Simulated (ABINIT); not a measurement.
Entries from a set of simulations; values are calculated unless marked as measured. Some values are withheld and marked by numbers in brackets.

```xyz
2
Lattice="-2.694 0.000 2.694 0.000 2.694 2.694 -2.694 2.694 0.000" Properties=species:S:1:pos:R:3 pbc="T T T" subject="GaP (F-43m): Raman and infrared activity" method="DFT LDA, scalar-relativistic, plane waves, PseudoDojo norm-conserving pseudopotentials" program="ABINIT 10.8.3" settings_of_one_run="cutoff 36 Ha, 6×6×6 k-mesh, nonlocal form Legendre, fixed occupations, q point (0, 0, 0), field response on, Raman on, tolvrs 1.00e-10" notes="The program’s warnings: input ival=0 not equal disk file ival=9
. The base run prints -0.98 GPa, mostly the error of a finite basis; the relaxation, with a smoothed and higher cutoff, had brought the cell to rest. These are harmonic frequencies at zero temperature: anharmonic shifts and linewidths and thermal expansion are left out." space_group_after_relaxation="F-43m" volume_per_atom="19.5 Å³" highest_optical_zone_centre_mode_no_lo_to_term="[2]" highest_mode_moved_by_the_lo_to_term="[1]" mean_high_frequency_dielectric_constant="10.8" largest_born_charge_in_size_third_of_the_trace="2.06 e" mean_static_dielectric_constant="12.6" imaginary_optical_modes_at_the_zone_centre_no_q_mesh_in_this_session="none"
Ga    0.000    0.000    0.000
P    -1.347    1.347    1.347
```

**Question.** What are the withheld values?

[1] highest mode moved by the LO-TO term (GaP): 395.2 cm⁻¹. Along the directions run, the highest mode that the macroscopic field moves lies at 395 cm⁻¹.
[2] highest optical zone-centre mode (no LO-TO term) (GaP): 365.1 cm⁻¹. The largest Raman activity of GaP (F-43m) lies at 365 cm⁻¹ and the strongest infrared line at 365 cm⁻¹ (transverse modes).

Measured cost of this study's runs, whether or not they are used above (ABINIT, LDA, GaP, 2 atoms), on shared hosts:

| run | k-mesh | cutoff | hardware | runs | wall time |
| --- | --- | --- | --- | --- | --- |
| single point | 6×6×6 | 36 Ha | 4 MPI ranks of Arm Neoverse V1 | 2 | 8.4 to 12 s each |
| relax cell and atoms | 8×8×8 | 44 Ha | 4 MPI ranks of Arm Neoverse V1 | 1 | 63 s |
| non-self-consistent bands | 12×12×12 | 36 Ha | 4 MPI ranks of Arm Neoverse V1 | 1 | 17 s |
| zone-centre linear response | 6×6×6 | 36 Ha | 4 MPI ranks of Arm Neoverse V1 | 1 | 18 min |
| zone-centre analysis | 6×6×6 | 36 Ha | 1 thread of Arm Neoverse V1 | 1 | 0.76 s |

Each time is that of one step. Some steps read the files of earlier runs, which need not all be listed here.

[Host names and launcher messages were left out of these logs when they were recorded.]

[Logs are printed without paths, hosts, clocks, repeated set-up lines and the standing remarks that a program may print on its own settings, such as how far it seeks lower states.]

[Hosts, paths, dates, database ids (printed as entryN), source tags and the programs' standing remarks are cut or masked in the printed files.]
